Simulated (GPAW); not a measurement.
## Energy-loss spectra of InTe at finite momentum

What would EELS show for InTe at finite q?

Program: GPAW 26.7.0. Level of theory: DFT, PBE, plane-wave PAW (GPAW data sets), scalar-relativistic, RPA, finite momentum transfer. Results are calculated unless marked as measured.

Most raw output is cut from this account.

## (1) Starting point

It takes space group Pm-3m (No. 221, cubic). The conventional cell has a = 3.610 Å, b = 3.610 Å, c = 3.610 Å, α = 90.00°, β = 90.00°, γ = 90.00°. Nearest to Te lie 8 In at 3.13 Å. Nearest to In lie 8 Te at 3.13 Å. Farther neighbours and most contacts between anions are not listed.

As a file:

```cif
data_structure
_symmetry_space_group_name_H-M 'Pm-3m'
_symmetry_Int_Tables_number 221
_cell_length_a 3.6100
_cell_length_b 3.6100
_cell_length_c 3.6100
_cell_angle_alpha 90.000
_cell_angle_beta 90.000
_cell_angle_gamma 90.000
_cell_volume 47.05
loop_
_atom_site_label
_atom_site_type_symbol
_atom_site_symmetry_multiplicity
_atom_site_Wyckoff_symbol
_atom_site_fract_x
_atom_site_fract_y
_atom_site_fract_z
_atom_site_occupancy
Te1 Te 1 b 0.50000 0.50000 0.50000 1
In1 In 1 a 0.00000 0.00000 0.00000 1
```

## (2) Ground state

The self-consistent density comes first; it also tells whether there is a gap, which decides the occupations and the need for a Drude term.

This step: DFT, PBE, plane-wave PAW (GPAW data sets), scalar-relativistic, ground state (GPAW 26.7.0).

The input, gs.py:

```python
from ase import Atoms
from ase.dft.bandgap import bandgap
from gpaw import GPAW, PW, FermiDirac

atoms = Atoms(['Te', 'In'],
              cell=[[3.61000000, 0.00000000, 0.00000000],
                    [0.00000000, 3.61000000, 0.00000000],
                    [0.00000000, 0.00000000, 3.61000000]],
              scaled_positions=[[0.50000000, 0.50000000, 0.50000000],
                                [0.00000000, 0.00000000, 0.00000000]],
              pbc=[True, True, True])
atoms.calc = GPAW(mode=PW(450), xc='PBE', kpts={'size': (6, 6, 6), 'gamma': True},
                  occupations=FermiDirac(0.05), maxiter=150, txt='gs.txt')
print('energy (eV)', atoms.get_potential_energy())
print('Fermi level (eV)', atoms.calc.get_fermi_level())
print('valence electrons', atoms.calc.get_number_of_electrons())
print('gap (eV)', bandgap(atoms.calc, output=None)[0])
print('direct gap (eV)', bandgap(atoms.calc, direct=True, output=None)[0])
atoms.calc.write('gs.gpw')
```

Started as:

```
$ OMP_NUM_THREADS=1 python gs.py
```

Elapsed: 4.5 s, on 1 thread of Arm Neoverse V2, shared host; peak memory 0.13 GiB.

Numbers from this step:

| Quantity | Value |
| --- | --- |
| energy | -5.736 eV |
| Fermi energy | 9.190 eV |
| electrons | 19 |

There are states at the Fermi level within the smearing, so the occupations stay smeared.

## (3) Bands for the response

At the fixed density, many empty bands are solved on the mesh of the response, since the spectrum sums over them.

This step: DFT, PBE, plane-wave PAW (GPAW data sets), scalar-relativistic, bands at fixed density (GPAW 26.7.0).

The input, nscf.py:

```python
from ase.dft.bandgap import bandgap
from gpaw import GPAW, FermiDirac

calc = GPAW('gs.gpw').fixed_density(kpts={'size': (12, 12, 12), 'gamma': True}, nbands=41, convergence={'bands': 35},
                                    occupations=FermiDirac(0.05), txt='nscf.txt')
print('gap (eV)', bandgap(calc, output=None)[0])
print('direct gap (eV)', bandgap(calc, direct=True, output=None)[0])
print('top band over the Fermi level (eV)', min(calc.get_eigenvalues(kpt=k)[34] for k in range(len(calc.get_ibz_k_points()))) - calc.get_fermi_level())
calc.write('full.gpw', mode='all')
```

Started as:

```
$ OMP_NUM_THREADS=1 python nscf.py
```

Run time: 78 s. Hardware: 1 thread; peak memory 0.21 GiB.

## (4) Loss at finite momentum

At finite momentum transfer the loss function −Im 1/ε shows plasmons and single-particle transitions.

This step: DFT, PBE, plane-wave PAW (GPAW data sets), scalar-relativistic, RPA, finite momentum transfer (GPAW 26.7.0).

The input, eels.py:

```python
import numpy as np
from gpaw.response.df import DielectricFunction

df = DielectricFunction('full.gpw', frequencies={'type': 'nonlinear', 'domega0': 0.03, 'omega2': 8},
                        ecut=50,
                        eta=0.2,
                        nbands=35,
                        txt='df.txt')
for i, q_c in enumerate([[0.0833333333, 0.0000000000, 0.0000000000], [0.2500000000, 0.0000000000, 0.0000000000], [0.5000000000, 0.0000000000, 0.0000000000]]):
    df.get_eels_spectrum(xc='RPA', q_c=np.array(q_c), filename=f'eels_{i}.csv')
```

Started as:

```
$ OMP_NUM_THREADS=1 python eels.py
```

The job ended after 40 s (1 thread; peak memory 0.26 GiB).

Read-outs, printed or worked out from the files:

| Quantity | Value |
| --- | --- |
| centre of weight of the strongest loss peak in the window | 17.11 eV |

The loss function −Im 1/ε(q,E) has structure finer than the step of the table below, so its rows give means over 0.5 eV, whole bins alone (the curve runs from 0 to 24.7 eV). Peaks (eV: height): q = 0.15 Å⁻¹ 16.23: 2.16, 21.35: 2.00; q = 0.44 Å⁻¹ 16.96: 2.07, 21.35: 1.96; q = 0.87 Å⁻¹ 21.89: 2.54.

The momentum lies along (1.00, 0.00, 0.00); shown as far as the bands summed reach, 25 eV; sum at mesh points, not converged in k. Table of loss function −Im 1/ε(q,E) by energy loss; means over each step:

| energy loss (eV) | q = 0.15 Å⁻¹ | q = 0.44 Å⁻¹ | q = 0.87 Å⁻¹ |
| --- | --- | --- | --- |
| 0.5 | 0.00637 | 0.0143 | 0.0148 |
| 1.0 | 0.0121 | 0.0220 | 0.0245 |
| 1.5 | 0.0258 | 0.0166 | 0.0260 |
| 2.0 | 0.0473 | 0.0245 | 0.0340 |
| 2.5 | 0.0479 | 0.0354 | 0.0420 |
| 3.0 | 0.0462 | 0.0503 | 0.0492 |
| 3.5 | 0.0568 | 0.0448 | 0.0445 |
| 4.0 | 0.0497 | 0.0560 | 0.0441 |
| 4.5 | 0.0551 | 0.0619 | 0.0552 |
| 5.0 | 0.0720 | 0.0685 | 0.0602 |
| 5.5 | 0.102 | 0.0683 | 0.0890 |
| 6.0 | 0.108 | 0.0889 | 0.108 |
| 6.5 | 0.0938 | 0.117 | 0.134 |
| 7.0 | 0.108 | 0.144 | 0.151 |
| 7.5 | 0.141 | 0.200 | 0.159 |
| 8.0 | 0.173 | 0.229 | 0.183 |
| 8.5 | 0.180 | 0.210 | 0.204 |
| 9.0 | 0.168 | 0.214 | 0.258 |
| 9.5 | 0.198 | 0.251 | 0.357 |
| 10.0 | 0.270 | 0.230 | 0.438 |
| 10.5 | 0.368 | 0.250 | 0.505 |
| 11.0 | 0.486 | 0.329 | 0.393 |
| 11.5 | 0.621 | 0.451 | 0.314 |
| 12.0 | 0.665 | 0.559 | 0.296 |
| 12.5 | 0.807 | 0.603 | 0.312 |
| 13.0 | 1.14 | 0.659 | 0.361 |
| 13.5 | 1.67 | 0.839 | 0.367 |
| 14.0 | 1.82 | 1.12 | 0.401 |
| 14.5 | 1.89 | 1.52 | 0.402 |
| 15.0 | 1.92 | 1.73 | 0.398 |
| 15.5 | 2.03 | 1.75 | 0.504 |
| 16.0 | 2.14 | 1.71 | 0.642 |
| 16.5 | 2.09 | 1.86 | 0.741 |
| 17.0 | 1.77 | 2.05 | 0.997 |
| 17.5 | 1.56 | 1.81 | 1.03 |
| 18.0 | 1.60 | 1.80 | 1.10 |
| 18.5 | 1.51 | 1.80 | 1.30 |
| 19.0 | 1.49 | 1.69 | 1.45 |
| 19.5 | 1.53 | 1.67 | 1.76 |
| 20.0 | 1.42 | 1.56 | 1.90 |
| 20.5 | 1.49 | 1.53 | 1.83 |
| 21.0 | 1.79 | 1.77 | 1.84 |
| 21.5 | 1.84 | 1.86 | 2.30 |
| 22.0 | 1.16 | 1.36 | 2.47 |
| 22.5 | 1.000 | 1.07 | 2.23 |
| 23.0 | 0.918 | 0.929 | 1.78 |
| 23.5 | 0.706 | 0.717 | 1.29 |
| 24.0 | 0.587 | 0.756 | 1.10 |

## (5) Summary of results

- centre of weight of the strongest loss peak in the window (loss at finite momentum, q = 0.14 per Å): 17.1 eV

What this shows: At q = 0.15 Å⁻¹ the loss function has distinct maxima near 16.2 eV, 18.2 eV, 19.4 eV and 21.4 eV. Heights and fine structure depend on the k-mesh and the broadening typed. Spin-orbit coupling is left out although heavy atoms are present. The window ends at 25 eV, and stronger loss can lie above it. 

[Machine, clock and banner lines and Python warnings are left out of the logs.]

[Logs are printed without paths, hosts, clocks, repeated set-up lines and the standing remarks that a program may print on its own settings, such as how far it seeks lower states.]

[Hosts, paths, dates, database ids (printed as entryN), source tags and the programs' standing remarks are cut or masked in the printed files.]
